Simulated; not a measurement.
# The vacancy V_Se in ZnSe (F-43m) at charge +1

Aim: the structure, spin and electronic states of V_Se in ZnSe (F-43m) with charge +1. The model is a cell of 54 host atoms with 1 Se taken out.

Method: plane-wave PAW DFT, r2SCAN and PBEsol; relaxation and single points of a defect supercell at fixed charge in a uniform background.

This is a report of a sequence of runs, with most program output left out.

### 1. The structure

The cell holds 53 atoms: 27 Zn and 26 Se. Cell: a = 12.017 Å, b = 12.017 Å, c = 12.017 Å, α = 60.0°, β = 60.0°, γ = 60.0°. It derives from ZnSe (space group F-43m). Nearest the centre at fractional (0.417, 0.417, 0.417): Zn44 at 2.45 Å, Zn28 at 2.45 Å, Zn32 at 2.45 Å, Zn27 at 2.45 Å, Se33 at 4.01 Å, Se45 at 4.01 Å, Se29 at 4.01 Å, Se16 at 4.01 Å. The cell carries charge +1.

Known beforehand: the electronic dielectric constant, 7.48, and the static one, 10.54, computed on the host (DFPT, PBEsol, on the r2SCAN cell), and a cell off the functional's own equilibrium shifts the ionic part.

The cell's shortest repeat is 12.0 Å.

The total moment is held at 1 μB.

### 2. Geometry, r2SCAN

Random displacements of about 0.05 Å break the site symmetry at the start, so that the relaxation can reach a distorted minimum if there is one. Forces are taken at one point at (¼, ¼, ¼). The cell holds 1 electron fewer than the neutral one, with a uniform background that keeps it neutral on the whole. The electron count is odd, so at least one spin is unpaired; this run locks the moment at 1 μB.

File qp1_M1.relax/input.yaml:

```yaml
crystal:
  lattice:
    - [0.0, 8.4973275, 8.4973275]
    - [8.4973275, 0.0, 8.4973275]
    - [8.4973275, 8.4973275, 0.0]
  atoms:
    - { symbol: Zn, position: [0.0, 0.0, 0.0] }
    - { symbol: Se, position: [0.08333333, 0.08333333, 0.08333333] }
    - { symbol: Zn, position: [0.0, 0.0, 0.33333333] }
    - { symbol: Se, position: [0.08333333, 0.08333333, 0.41666667] }
    - { symbol: Zn, position: [0.0, 0.0, 0.66666667] }
    - { symbol: Se, position: [0.08333333, 0.08333333, 0.75] }
    - { symbol: Zn, position: [0.0, 0.33333333, 0.0] }
    - { symbol: Se, position: [0.08333333, 0.41666667, 0.08333333] }
    - { symbol: Zn, position: [0.0, 0.33333333, 0.33333333] }
    - { symbol: Se, position: [0.08333333, 0.41666667, 0.41666667] }
    - { symbol: Zn, position: [0.0, 0.33333333, 0.66666667] }
    - { symbol: Se, position: [0.08333333, 0.41666667, 0.75] }
    - { symbol: Zn, position: [0.0, 0.66666667, 0.0] }
    - { symbol: Se, position: [0.08333333, 0.75, 0.08333333] }
    - { symbol: Zn, position: [0.0, 0.66666667, 0.33333333] }
    - { symbol: Se, position: [0.08333333, 0.75, 0.41666667] }
    - { symbol: Zn, position: [0.0, 0.66666667, 0.66666667] }
    - { symbol: Se, position: [0.08333333, 0.75, 0.75] }
    - { symbol: Zn, position: [0.33333333, 0.0, 0.0] }
    - { symbol: Se, position: [0.41666667, 0.08333333, 0.08333333] }
    - { symbol: Zn, position: [0.33333333, 0.0, 0.33333333] }
    - { symbol: Se, position: [0.41666667, 0.08333333, 0.41666667] }
    - { symbol: Zn, position: [0.33333333, 0.0, 0.66666667] }
    - { symbol: Se, position: [0.41666667, 0.08333333, 0.75] }
    - { symbol: Zn, position: [0.33333333, 0.33333333, 0.0] }
    - { symbol: Se, position: [0.41666667, 0.41666667, 0.08333333] }
    - { symbol: Zn, position: [0.33333333, 0.33333333, 0.33333333] }
    - { symbol: Zn, position: [0.33333333, 0.33333333, 0.66666667] }
    - { symbol: Se, position: [0.41666667, 0.41666667, 0.75] }
    - { symbol: Zn, position: [0.33333333, 0.66666667, 0.0] }
    - { symbol: Se, position: [0.41666667, 0.75, 0.08333333] }
    - { symbol: Zn, position: [0.33333333, 0.66666667, 0.33333333] }
    - { symbol: Se, position: [0.41666667, 0.75, 0.41666667] }
    - { symbol: Zn, position: [0.33333333, 0.66666667, 0.66666667] }
    - { symbol: Se, position: [0.41666667, 0.75, 0.75] }
    - { symbol: Zn, position: [0.66666667, 0.0, 0.0] }
    - { symbol: Se, position: [0.75, 0.08333333, 0.08333333] }
    - { symbol: Zn, position: [0.66666667, 0.0, 0.33333333] }
    - { symbol: Se, position: [0.75, 0.08333333, 0.41666667] }
    - { symbol: Zn, position: [0.66666667, 0.0, 0.66666667] }
    - { symbol: Se, position: [0.75, 0.08333333, 0.75] }
    - { symbol: Zn, position: [0.66666667, 0.33333333, 0.0] }
    - { symbol: Se, position: [0.75, 0.41666667, 0.08333333] }
    - { symbol: Zn, position: [0.66666667, 0.33333333, 0.33333333] }
    - { symbol: Se, position: [0.75, 0.41666667, 0.41666667] }
    - { symbol: Zn, position: [0.66666667, 0.33333333, 0.66666667] }
    - { symbol: Se, position: [0.75, 0.41666667, 0.75] }
    - { symbol: Zn, position: [0.66666667, 0.66666667, 0.0] }
    - { symbol: Se, position: [0.75, 0.75, 0.08333333] }
    - { symbol: Zn, position: [0.66666667, 0.66666667, 0.33333333] }
    - { symbol: Se, position: [0.75, 0.75, 0.41666667] }
    - { symbol: Zn, position: [0.66666667, 0.66666667, 0.66666667] }
    - { symbol: Se, position: [0.75, 0.75, 0.75] }
  host:
    repeats: [3, 3, 3]
    atoms:
      - { symbol: Zn, position: [0.0, 0.0, 0.0] }
      - { symbol: Se, position: [0.25, 0.25, 0.25] }
total_charge: 1
basis:
  ecutwfc: 500
  xc_grid: 2
hamiltonian:
  xc: r2scan
  pseudopotentials: { kind: paw, paw: { folder: soft_1 } }
kpoints:
  mp_grid: { grid: [1, 1, 1], shift: [0.25, 0.25, 0.25] }
magnetization:
  spin_polarized: true
  initial_magnetization: 1
  spin_locking: { lock_magnetization: hard }
scf:
  occupations: { method: fixed }
  max_iter: 100
output:
  forces: true
  charged_corrections:
    epsilon: 7.48
    static_epsilon: 10.54
    defect_position: [0.416667, 0.416667, 0.416667]
relax:
  f_tol: 0.02
  max_steps: 80
  random_displacement: { amplitude: 0.05, seed: 5558 }
checkpoint:
  write: "../qp1_M1.relax.run"
  compress: false
  write_wavefunctions: true
  write_every: 100000
```

The run is started by

```bash
dft run input.yaml --threads 6 --pin off --max-ram 37683MiB --backend cuda --events-out ev --progress --plain --runs-dir out
```

It took 20 s on 1 × NVIDIA H100 80GB HBM3 with 6 threads of AMD EPYC 7R13 (Zen 3), shared host; peak memory 3.3 GiB; 37 s of CPU time.

Step by step:

| step | energy less that of the first step (eV) | largest force component (eV/Å) |
| --- | --- | --- |
| 1 | 0.0000 | 0.6425 |
| 2 | -0.5862 | 0.2890 |
| 3 | -0.6913 | 0.0619 |
| 4 | -0.6882 | 0.0799 |
| 5 | -0.6975 | 0.0284 |
| 6 | -0.6961 | 0.0490 |
| 7 | -0.6986 | 0.0077 |

Relaxation steps 4, 6 were tried and not accepted.

The atoms that moved most (Å, from the sites as typed, ahead of the random displacement, the mean shift of all atoms taken out):

| atom | dx | dy | dz | length |
| --- | --- | --- | --- | --- |
| Zn27 | -0.204 | -0.205 | -0.205 | 0.355 |
| Zn44 | -0.087 | 0.108 | 0.109 | 0.176 |
| Zn28 | 0.103 | 0.100 | -0.078 | 0.164 |
| Zn32 | 0.100 | -0.075 | 0.097 | 0.158 |
| Zn34 | 0.033 | 0.003 | 0.004 | 0.034 |
| Zn46 | 0.004 | 0.033 | 0.003 | 0.033 |
| Zn50 | 0.004 | 0.003 | 0.033 | 0.033 |
| Zn17 | 0.029 | 0.011 | 0.011 | 0.033 |

The largest force component ends at 0.0077 eV/Å, within the tolerance of 0.02 eV/Å. The energy fell by 0.70 eV, counted from the randomly displaced start.

The atoms nearest to the centre after the run:

| atom | distance (Å) |
| --- | --- |
| Zn32 | 2.613 |
| Zn28 | 2.613 |
| Zn44 | 2.627 |
| Zn27 | 2.809 |
| Se24 | 3.990 |
| Se39 | 3.993 |
| Se12 | 3.994 |
| Se31 | 3.996 |
| Se16 | 3.996 |
| Se43 | 3.996 |
| Se29 | 4.005 |
| Se45 | 4.007 |
| Se33 | 4.008 |
| Se22 | 4.023 |
| Se10 | 4.025 |
| Se26 | 4.026 |

### 3. Single point on the relaxed structure

The relaxed structure is kept and the sampling changed to a 2×2×2 shifted mesh. This run also reports how far each state near the gap is spread, and the spin density at the nuclei.

The sampling is now a 2×2×2 shifted mesh.

File qp1_M1.point/input.yaml:

```yaml
crystal:
  checkpoint: "../qp1_M1.relax.run"
  host: checkpoint
total_charge: 1
basis:
  ecutwfc: 500
  xc_grid: 2
hamiltonian:
  xc: r2scan
  pseudopotentials: { kind: paw, paw: { folder: soft_1 } }
kpoints:
  mp_grid: { grid: [2, 2, 2], shift: [0.5, 0.5, 0.5] }
magnetization:
  spin_polarized: true
  initial_magnetization: 1
  spin_locking: { lock_magnetization: hard }
scf:
  occupations: { method: fermi_dirac, width: 0.01 }
  max_iter: 100
output:
  forces: true
  eigenvalues: true
  charged_corrections:
    epsilon: 7.48
    static_epsilon: 10.54
    defect_position: [0.416667, 0.416667, 0.416667]
  eigenstates: { localisation: true }
  populations: true
  efg: {}
checkpoint:
  read: "../qp1_M1.relax.run"
  write: "../qp1_M1.point.run"
  compress: false
  write_wavefunctions: false
  write_every: 100000
```

Run time: 29 s. Hardware: 1 × NVIDIA H100 80GB HBM3 with 6 threads; peak memory 3.7 GiB.

Under r2SCAN at a 2×2×2 shifted mesh the largest force component on this structure is 0.06 eV/Å.

From eigenstates.tsv, first k-point; energies on the run's zero. The participation number counts the atoms that a state is spread over, of 53; bands count from 0.

| spin | band | energy (eV) | occupation | participation | largest share on | share |
| --- | --- | --- | --- | --- | --- | --- |
| down | 363 | 5.290 | 1.00 | 36.2 | Se2 | 0.05 |
| down | 364 | 5.309 | 1.00 | 37.8 | Se16 | 0.04 |
| down | 365 | 5.473 | 1.00 | 39.1 | Se2 | 0.04 |
| down | 366 | 5.473 | 1.00 | 39.1 | Se2 | 0.04 |
| down | 367 | 5.872 | 1.00 | 35.9 | Se18 | 0.04 |
| down | 368 | 5.872 | 1.00 | 35.9 | Se18 | 0.04 |
| down | 369 | 7.644 | 0.00 | 12.6 | Zn32 | 0.15 |
| down | 370 | 8.625 | 0.00 | 45.6 | Zn27 | 0.04 |
| down | 371 | 9.126 | 0.00 | 27.4 | Zn27 | 0.13 |
| down | 372 | 9.233 | 0.00 | 33.0 | Zn27 | 0.08 |
| down | 373 | 9.466 | 0.00 | 20.5 | Zn44 | 0.16 |
| up | 364 | 5.301 | 1.00 | 37.8 | Se31 | 0.04 |
| up | 365 | 5.466 | 1.00 | 39.0 | Se2 | 0.04 |
| up | 366 | 5.466 | 1.00 | 39.0 | Se2 | 0.04 |
| up | 367 | 5.865 | 1.00 | 35.6 | Se18 | 0.04 |
| up | 368 | 5.866 | 1.00 | 35.6 | Se18 | 0.04 |
| up | 369 | 6.986 | 1.00 | 9.8 | Zn32 | 0.17 |
| up | 370 | 8.541 | 0.00 | 46.7 | Zn27 | 0.05 |
| up | 371 | 9.063 | 0.00 | 17.2 | Zn27 | 0.20 |
| up | 372 | 9.194 | 0.00 | 40.2 | Zn27 | 0.06 |
| up | 373 | 9.283 | 0.00 | 10.8 | Zn32 | 0.23 |
| up | 374 | 9.291 | 0.00 | 10.9 | Zn44 | 0.25 |

Under r2SCAN at the first k-point of a 2×2×2 shifted mesh, the highest filled state is spin up, spread over 10 of 53 atoms, and the lowest empty one, 0.66 eV above it, is spin down, spread over 13 of 53 atoms.

Valence electrons by atom (Löwdin), nearest atoms first, with the excess over far atoms of the same element, which can also hold differences between inequivalent host sites (the log counts sites from 0):

| atom | distance from the centre (Å) | electrons | excess |
| --- | --- | --- | --- |
| Zn32 | 2.61 | 10.822 | 0.116 |
| Zn28 | 2.61 | 10.820 | 0.114 |
| Zn44 | 2.63 | 10.816 | 0.110 |
| Zn27 | 2.81 | 10.777 | 0.071 |
| Se24 | 3.99 | 17.090 | -0.008 |
| Se39 | 3.99 | 17.090 | -0.008 |
| Se12 | 3.99 | 17.090 | -0.008 |
| Se31 | 4.00 | 17.090 | -0.008 |

The atoms' spheres hold 0.26 of the 1 μB, none over 0.04 μB.

Contact couplings A = (2/3) μ0 ge μB gN μN ρs / (2S h), for each element's most abundant magnetic isotope:

| atom | isotope | distance from the centre (Å) | contact spin density (e/Å³) | A (MHz) |
| --- | --- | --- | --- | --- |
| Zn32 | 67Zn | 2.61 | 2.32 | 96.4 |
| Zn28 | 67Zn | 2.61 | 2.25 | 93.3 |
| Zn44 | 67Zn | 2.63 | 2.08 | 86.4 |
| Se33 | 77Se | 4.01 | 0.540 | 68.5 |
| Se29 | 77Se | 4.01 | 0.532 | 67.5 |
| Se45 | 77Se | 4.01 | 0.514 | 65.2 |
| Se16 | 77Se | 4.00 | 0.478 | 60.7 |
| Se31 | 77Se | 4.00 | 0.476 | 60.5 |
| Se12 | 77Se | 3.99 | 0.472 | 59.9 |
| Se24 | 77Se | 3.99 | 0.470 | 59.6 |

### 4. Single point on the relaxed structure, PBEsol

PBEsol on the same structure is run to see how far the result rests on the functional, though not on the errors that semilocal functionals share. This run also reports how far each state near the gap is spread, and the spin density at the nuclei.

qp1_M1.pbesol/input.yaml, as its differences from qp1_M1.point/input.yaml of step 3:

```diff
@@ -5,7 +5,7 @@
 basis:
-  ecutwfc: 500
+  ecutwfc: 420
   xc_grid: 2
 hamiltonian:
-  xc: r2scan
-  pseudopotentials: { kind: paw, paw: { folder: soft_1 } }
+  xc: pbesol
+  pseudopotentials: { kind: paw, paw: { folder: soft_1 }, xc_functional: pbe }
 kpoints:
@@ -30,4 +30,3 @@
 checkpoint:
-  read: "../qp1_M1.relax.run"
-  write: "../qp1_M1.point.run"
+  write: "../qp1_M1.pbesol.run"
   compress: false
```

Wall time 20 s (1 × NVIDIA H100 80GB HBM3 with 6 threads); peak memory 3.1 GiB; 92 s of CPU time.

Under PBEsol at a 2×2×2 shifted mesh the largest force component on this structure is 0.07 eV/Å.

The atoms' spheres hold 0.26 of the 1 μB, none over 0.03 μB.

Contact couplings A = (2/3) μ0 ge μB gN μN ρs / (2S h), for each element's most abundant magnetic isotope:

| atom | isotope | distance from the centre (Å) | contact spin density (e/Å³) | A (MHz) |
| --- | --- | --- | --- | --- |
| Zn32 | 67Zn | 2.61 | 2.20 | 91.2 |
| Zn28 | 67Zn | 2.61 | 2.13 | 88.6 |
| Zn44 | 67Zn | 2.63 | 1.99 | 82.7 |
| Se33 | 77Se | 4.01 | 0.577 | 73.2 |
| Se29 | 77Se | 4.01 | 0.570 | 72.3 |

From the caveats of place-levels on the r2SCAN run of this state at a 2×2×2 shifted mesh, each cut to its opening words:

- charge +1 (1 μB): flagged: stability check not made

### 5. Summary of results

```
charge                                                                 : +1
total moment                                                           : 1.00 μB, locked in the input
energy gained in the first finished relaxation of this state as set up : 0.70 eV, from the randomly displaced start
largest displacement from the ideal sites (r2SCAN)                     : 0.35 Å
atoms nearest to the centre (r2SCAN)                                   : Zn 2.61, Zn 2.61, Zn 2.63, Zn 2.81, Se 3.99, Se 3.99, Se 3.99, Se 4.00, Se 4.00, Se 4.00, Se 4.01, Se 4.01, Se 4.01, Se 4.02 Å
highest filled state at the first k-point (r2SCAN, 2×2×2 shifted mesh) : spin up, spread over 10 of 53 atoms
lowest empty state at the first k-point (r2SCAN, 2×2×2 shifted mesh)   : 0.66 eV above it, spin down, spread over 13 of 53 atoms
largest contact hyperfine coupling (r2SCAN, 2×2×2 shifted mesh)        : 96 MHz (67Zn, Zn32)
states at the filling edge (PBEsol, 2×2×2 shifted mesh)                : highest filled above lowest empty
```

In words: At charge +1 the cell relaxes by 0.70 eV from its start (a figure that depends in part on that start) in its first finished relaxation; after the last one (r2SCAN) atoms stand up to 0.35 Å from the ideal sites; at the first k-point (r2SCAN, 2×2×2 shifted mesh) the highest filled state is spread over 10 of 53 atoms and the lowest empty one lies 0.66 eV above it. place-levels (r2SCAN) holds charge +1 at 1 μB, and puts (+2/+1) at 1.53 eV (no change of the lowest state) and (+1/0) at 0.74 eV (no change of the lowest state) above the valence top, with a gap of 1.86 eV. The energy fell by 0.699 eV from the randomly displaced start; against the sites as typed, Zn27 ends farthest off, by 0.35 Å, once the mean shift is taken out. Against a neutral run at the same places, place-levels reads the difference in charge as narrow (0.53 Å where it is widest against the cell, wide from 1.70 Å); the carrier so read can be that of either run. Under PBEsol at a 2×2×2 shifted mesh, the highest filled level lies above the lowest empty one, over k-points or spin channels, under a smearing of 0.01 eV. What this leaves open (r2SCAN results): r2SCAN makes the gap too small and tends to spread out bound carriers.

[Logs are printed without paths, hosts, clocks, repeated set-up lines and the standing remarks that a program may print on its own settings, such as how far it seeks lower states.]

[Hosts, paths, dates, database ids (printed as entryN), source tags and the programs' standing remarks are cut or masked in the printed files.]

[A defect's name tells the site on which it was built; relaxed atoms can leave that site.]

[For some hosts the program warned that the k-mesh of the response run may be too coarse for force constants and the static dielectric constant; such warnings are not shown here.]
